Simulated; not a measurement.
# I_O in SrO (Fm-3m), charge +1, part 2 of 2

Wanted: the geometry of I_O at charge +1 in SrO (Fm-3m), and the states that it brings. We take a cell of 54 host atoms with 1 O taken out and 1 I put in.

Plane-wave PAW DFT, r2SCAN; relaxation and single points of a defect supercell at fixed charge in a uniform background.

So far: The structure; Relaxation, r2SCAN.

**3. Single point on the relaxed structure**

Level of this step: plane-wave PAW DFT, r2SCAN; single point of a charged defect supercell on the structure relaxed with r2SCAN; PAW set soft_1.

The relaxed structure is kept and the sampling changed to a 2×2×2 shifted mesh. This run also reports how far each state near the gap is spread.

The sampling is now a 2×2×2 shifted mesh.

Contents of qp1.point/input.yaml:

```yaml
crystal:
  checkpoint: "../qp1.relax.run"
  host: checkpoint
total_charge: 1
basis:
  ecutwfc: 500
  xc_grid: 2
hamiltonian:
  xc: r2scan
  pseudopotentials: { kind: paw, paw: { folder: soft_1 } }
kpoints:
  mp_grid: { grid: [2, 2, 2], shift: [0.5, 0.5, 0.5] }
scf:
  occupations: { method: fermi_dirac, width: 0.01 }
  max_iter: 100
output:
  forces: true
  eigenvalues: true
  charged_corrections:
    epsilon: 3.86
    static_epsilon: 21.43
    defect_position: [0.666667, 0.666667, 0.333333]
  eigenstates: { localisation: true }
  populations: true
  band_densities: [{ bands: [v1, v1] }, { bands: [c1, c1] }]
  write_density: true
  write_potential: true
  volumetric_format: npy
  elf: true
checkpoint:
  read: "../qp1.relax.run"
  write: "../qp1.point.run"
  compress: false
  write_wavefunctions: false
  write_every: 100000
```

Launch:

```bash
$ dft run input.yaml --threads 4 --pin off --max-ram 15073MiB --backend cpu --events-out ev --progress --plain --runs-dir out
```

Numbers of over 12 decimals in the logs are rounded to 6 here.

Output:

```text
[...]
crystal.checkpoint: the structure is that of <dir>, a `relax` run, at its step 6: its result, under r2scan at a charge of 1 e; 54 atoms read, 0 with a starting moment; crystal.structure_sha256 for this input is
[...]
Crystal: 54 atoms, lattice volume = 927.516 Å³
Basis set: ecut = 500 eV, 23505 PW (Γ), exchange–correlation on 160×160×160 points (8 copies of the dense FFT grid, shifted against one another)
Bands: 275, of which v1, the nominal top of the filled ones, is band 221 counted from 1 (220 counted from 0)
Symmetry: 1 space group operations
[...]
k-points: 4 of 8 (time reversal used)
[...]
SCF iter   1: F=—  HF=-118397.174929 eV  |F-HF|=—  |Δ(HF+E_count)|=         —  Δρ=6.08e-4  dr2=3.66e-3  dr2_τ=1.90e-4  ethr=4.27e-7  ⟨swp⟩=12.5  Hψ=11661  notcnv=0
eigensolver tolerance schedule calibrated: the retry pair's looser diagonalisation under-reported the residual by θ = 0.48 (0.13/decade); [...]
[...]
SCF iter   2: F=—  HF=-118397.174185 eV  |F-HF|=—  |Δ(HF+E_count)|=   7.44e-4  Δρ=3.01e-4  dr2=4.02e-4  dr2_τ=1.46e-4  ethr=4.27e-7  ⟨swp⟩=2.0  Hψ=2053  notcnv=0
[...]
SCF iter   6: F=-118397.175895 eV  HF=-118397.175895 eV  |F-HF|=1.44e-8  |Δ(HF+E_count)|=   1.16e-7  Δρ=2.75e-6  dr2=5.06e-8  dr2_τ=9.59e-9  ethr=1.44e-11  ⟨swp⟩=14.5  Hψ=10335  notcnv=0
SCF 1 converged in 6 iterations: F = -118397.175895 eV  dr2 = 5.06e-8
[...]
SCF converged after 6 iterations
Free energy (F): -118397.175895 eV
[...]
Internal energy: -118397.175895 eV  (E = F + TS)
E sigma→0 (E₀):  -118397.175895 eV
Fermi energy:    9.837175 eV
[...]
--- Forces (eV/Å), atoms counted from 1 ---
  atom   1  Sr    -0.01560910    -0.01659751     0.00040221
  atom   2  O     -0.00486205    -0.00398863    -0.00369475
  [... 24 atoms left out ...]
  atom  27  Sr    -0.00552688    -0.00340875     0.00673089
  [... 3 atoms left out ...]
  atom  31  Sr    -0.00470920     0.00724776    -0.00236227
  [... 1 atom left out ...]
  atom  33  Sr    -0.00819742     0.00437995     0.00552341
  [... 2 atoms left out ...]
  atom  36  O      0.00418550     0.00062437    -0.00428067
  [... 6 atoms left out ...]
  atom  43  Sr     0.00834502    -0.00542287    -0.00458761
  [... 1 atom left out ...]
  atom  45  Sr     0.00490189    -0.00721189     0.00376061
  [... 2 atoms left out ...]
  atom  48  O     -0.00004536     0.00443640    -0.00462851
  atom  49  Sr     0.00492454     0.00311927    -0.00850849
  [... 2 atoms left out ...]
  atom  52  I     -0.00010257     0.00055563    -0.00218178
  [... 1 atom left out ...]
  atom  54  O      0.00525269     0.00610869     0.00064869
  max |Σ_I F_I| component: 6.79e-3 eV/Å
--- Charged-cell corrections in eV (Makov–Payne, q = +1.000 e, ε = 3.860 of the electrons, 21.430 with the ions) ---
[...]
E_corr1          = +0.552417  (monopole, q²α_M/2εL)
  F Makov-Payne    = n/a  (the rows are of the electrons' constant alone; dft place-levels tells what screens the charge)
[...]
--- Band table (eV) ---
[...]
[... further k-points left out ...]
--- Löwdin populations: 54 sites ---
  site symbol       q [e]
     0     Sr      8.3281
     1      O      7.3838
  [... 24 atoms left out ...]
    26     Sr      8.3293
  [... 3 atoms left out ...]
    30     Sr      8.3293
  [... 1 atom left out ...]
    32     Sr      8.3293
  [... 2 atoms left out ...]
    35      O      7.3700
  [... 6 atoms left out ...]
    42     Sr      8.3293
  [... 1 atom left out ...]
    44     Sr      8.3293
  [... 2 atoms left out ...]
    47      O      7.3699
    48     Sr      8.3293
  [... 2 atoms left out ...]
    51      I     17.5644
  [... 1 atom left out ...]
    53      O      7.3697
  spilling = 0.017727 (of n_electrons = 442.000000)
--- Band densities, each state counted as filled ---
  window                                       electrons  max residual (eV)  cut levels
  bands: [v1, v1]                               2.000000             2.7e-9           1
  bands: [c1, c1]                               2.000000             3.0e-4           1
```

Elapsed: 49 s, on 4 threads of Intel Xeon 6975P-C (Granite Rapids), shared host; peak memory 5.8 GiB.

Under r2SCAN at a 2×2×2 shifted mesh the largest force component on this structure is 0.02 eV/Å.

From eigenstates.tsv, first k-point; energies on the run's zero. The participation number counts the atoms that a state is spread over, of 54; bands count from 0.

```csv
spin,band,energy (eV),occupation,participation,largest share on,share
both,215,7.752,2.00,20.1,O26,0.07
both,216,7.763,2.00,19.3,O44,0.08
both,217,7.769,2.00,19.6,O44,0.09
both,218,7.769,2.00,19.5,O26,0.08
both,219,7.849,2.00,21.0,O42,0.07
both,220,7.849,2.00,20.9,O28,0.07
both,221,12.025,0.00,48.3,Sr33,0.03
both,222,12.026,0.00,48.3,Sr31,0.03
both,223,12.140,0.00,44.3,I52,0.06
both,224,12.470,0.00,45.9,I52,0.04
both,225,12.470,0.00,45.9,I52,0.04
```

Under r2SCAN at the first k-point of a 2×2×2 shifted mesh, the highest filled state is spread over 21 of 54 atoms, and the lowest empty one, 4.18 eV above it, is spread over 48 of 54 atoms.

Valence electrons by atom (Löwdin), nearest atoms first, with the excess over far atoms of the same element, which can also hold differences between inequivalent host sites (the log counts sites from 0):

```
atom  distance from the centre (Å)  electrons  excess
 I52                          0.01     17.564       -
Sr45                          2.90      8.329   0.002
Sr33                          2.90      8.329   0.002
Sr27                          2.90      8.329   0.002
Sr49                          2.91      8.329   0.002
Sr43                          2.91      8.329   0.002
Sr31                          2.91      8.329   0.002
 O54                          3.66      7.370  -0.007
```

Smooth density of the highest filled band in the ac plane at fractional y = 0.667, through the centre, with atoms of O and I within 0.45 Å of it.

Ten steps, logarithmic in the rise over the least value, from '0' (0.00 Å⁻³) to '9' (0.11 Å⁻³), each cell a mean:
```
7752100024898420000168742000136
4542100001477531000035642100012
1221100000134321000012332100000
0000000000001110000000111000000
0000000111000000012110000012221
2000001233210000124431000013454
5200001346531000125773000013588
9741000247874100013787410001479
9974100125775210000168742000136
6764210002344210000025642100012
2343210000112100000002332100000
0111100000000000000000010000000
0000001111000000000000000001110
1000002343100000001000000012343
4100002467510000000100000002467
7531001258864100000010000001368
7863100013787310000001100000024
4653200000355420000000110000000
1232100000023210000000000000000
0000000000000100000000000000000
0000001221100000011100000000110
1000012455310000124431000001233
5310012478731000125773000001356
8631001369984200014787310001258
```
Columns run along a (10.9 Å), rows up along c (10.9 Å). Atoms in or near the plane, at fractional coordinates: O at (0.00, 0.00), O at (0.00, 0.33), O at (0.00, 0.67), O at (0.33, 0.00), O at (0.33, 0.33), O at (0.33, 0.67), O at (0.67, 0.00), I at (0.67, 0.33), O at (0.67, 0.67).

Smooth density of the lowest empty band in the ac plane at fractional y = 0.667, through the centre, with atoms of O and I within 0.45 Å of it.

Ten steps, logarithmic in the rise over the least value, from '_' (0.19 × 1e-3 Å⁻³) to '@' (4.17 × 1e-3 Å⁻³), each cell a mean:
```
##**++**##%%%%##****##**++++##%%%%##**##%%%%**++**%%%%%%##**##
++++**####%%@@%%##**++====++##%%%%%%%%######++++**%%@@@@%%##**
****####%%@@@@@@%%##********##%%%%@@@@%%%%##****##%%@@@@@@@@##
%%%%%%%%@@@@@@@@%%%%%%%%%%%%%%%%%%%%@@%%%%%%%%%%%%%%%%@@@@@@%%
##%%@@@@@@@@%%%%######%%@@@@@@%%%%######%%%%@@@@@@%%%%########
**##%%@@@@%%%%##******##%%@@@@@@%%******####%%@@@@@@%%##++++++
******%%%%%%##************%%@@@@%%**++++########%%%%%%**++====
%%##++**##%%##**++##%%##++**##%%%%**++##@@@@****##%%%%##++**##
##**--++##%%%%##****##**--==##%%%%##****%%@@**++**%%%%%%**++**
++++==++##%%@@@@%%**++--__==##%%@@@@%%**++++++++**%%@@@@%%##++
********##%%@@@@@@%%##******##%%@@@@@@%%##**++**##%%@@@@@@%%##
%%%%%%%%%%%%@@@@@@%%%%%%%%%%%%@@@@@@@@@@@@%%%%%%%%%%%%@@@@@@%%
%%%%@@@@%%%%%%%%%%####%%@@@@@@@@@@@@@@@@@@@@@@@@%%%%%%##%%####
**##%%@@@@%%##****++++##%%@@@@@@@@@@%%%%%%%%@@@@@@%%##****++**
****##%%@@%%##**++++**++**%%@@@@@@@@**++****%%@@@@@@%%**==++**
@@%%####%%%%%%####%%@@%%++**%%@@@@@@##**%%%%**%%@@@@%%##++**@@
%%##****%%%%%%%%####%%%%**==##%%@@@@%%######**##@@@@@@%%##++%%
++++++**##%%@@%%%%****++++==**%%@@@@@@%%##****##@@@@@@@@%%##++
******####%%@@@@%%%%##******##%%%%@@@@@@@@@@@@@@@@@@@@@@@@%%##
%%%%%%%%%%%%%%%%%%%%%%%%%%%%%%%%%%%%%%%%@@@@@@@@@@@@@@@@@@@@%%
%%%%@@@@@@%%##########%%@@@@@@@@%%######%%%%@@@@@@@@%%%%%%####
**##@@@@@@%%##**++++****%%@@@@@@%%**++==++**%%@@@@@@%%##++==++
****##%%@@%%##++--++**++**##%%%%%%**++**##**++##%%@@%%**--__++
%%##**##%%%%##++==##%%##++**##%%%%**++##@@@@**++##%%%%##++++##
```
Columns run along a (10.9 Å), rows up along c (10.9 Å). Atoms in or near the plane, at fractional coordinates: O at (0.00, 0.00), O at (0.00, 0.33), O at (0.00, 0.67), O at (0.33, 0.00), O at (0.33, 0.33), O at (0.33, 0.67), O at (0.67, 0.00), I at (0.67, 0.33), O at (0.67, 0.67).

Electrostatic potential energy in the ac plane at fractional y = 0.667, through the centre, with atoms of O and I within 0.45 Å of it. With pseudopotentials it is smooth inside the atoms' cores, unlike the true potential.

Ten even steps from '0' (-29 eV) to '9' (13 eV), each cell a mean:
```
0169999995104999999610289999983
7689999999867999999986699999999
9999999999999999999999999998999
9999999999999999999999999999999
9999999999999999999999999999999
9999999999999999999999999999999
5999999962479999998336999999953
0389999960017999998200599999940
0169999995104999999720289999983
7689999999868999999987799999999
9999999899999999999999999998999
9999999999999999999999999999999
9999999999999999988889999999999
9999999999999999874236899999999
5899999963489999850121489999953
0389999960017999971386148999940
0169999994004999985146216899983
7689999999867999998620016899999
9999999999999999999986568899999
9999999999999999999999889999999
9999999999999999999999999999999
9999999999999999999999999999999
5899999973479999998436999999953
0389999960017999998200599999940
```
Columns run along a (10.9 Å; values clipped at the 3rd and 97th percentile), rows up along c (10.9 Å). Atoms in or near the plane, at fractional coordinates: O at (0.00, 0.00), O at (0.00, 0.33), O at (0.00, 0.67), O at (0.33, 0.00), O at (0.33, 0.33), O at (0.33, 0.67), O at (0.67, 0.00), I at (0.67, 0.33), O at (0.67, 0.67).

From the caveats of place-levels on the r2SCAN run of this state at a 2×2×2 shifted mesh, each cut to its opening words:

- charge +1: how wide its charge is, is not read beside other atoms or cores, and a band state would take no correction
- charge +1: its alignment with the host at atomic sites is doubtful: the cell is too small to show whether the defect's potential has decayed: take a larger one

**4. What came out**

```yaml
charge: +1
total_moment: none, the run has no spin polarisation
energy_gained_in_the_first_finished_relaxation_of_this_state_as_set_up: 6.56 eV, from the randomly displaced start
largest_displacement_from_the_ideal_sites: 0.33 Å
neighbours_of_i52: Sr 2.91, Sr 2.91, Sr 2.91, Sr 2.91, Sr 2.91, Sr 2.91 Å
move_of_i52_off_its_site: 0.00 Å
highest_filled_state_at_the_first_k_point: spread over 21 of 54 atoms
lowest_empty_state_at_the_first_k_point: 4.18 eV above it, spread over 48 of 54 atoms
```

What this shows: At charge +1 the cell relaxes by 6.56 eV from its start (a figure that depends in part on that start) in its first finished relaxation; after the last one (r2SCAN) atoms stand up to 0.33 Å from the ideal sites; at the first k-point the highest filled state is spread over 21 of 54 atoms and the lowest empty one lies 4.18 eV above it. place-levels (r2SCAN) holds charge +1 at 0 μB, and puts (+1/0) at 3.82 eV above the valence top, with a gap of 3.80 eV. The energy fell by 6.555 eV from the randomly displaced start; against the sites as typed, Sr49 ends farthest off, by 0.33 Å, once the mean shift is taken out. Against a neutral run at the same places, place-levels reads the difference in charge as wide (3.74 Å where it is widest against the cell, wide from 1.55 Å); the carrier so read can be that of either run. Limits: r2SCAN makes the gap too small and tends to spread out bound carriers; spin–orbit coupling, which can matter with heavy atoms, is left out.

[Logs are printed without paths, hosts, clocks, repeated set-up lines and the standing remarks that a program may print on its own settings, such as how far it seeks lower states.]

[Hosts, paths, dates, database ids (printed as entryN), source tags and the programs' standing remarks are cut or masked in the printed files.]

[A defect's name tells the site on which it was built; relaxed atoms can leave that site.]

[For some hosts the program warned that the k-mesh of the response run may be too coarse for force constants and the static dielectric constant; such warnings are not shown here.]
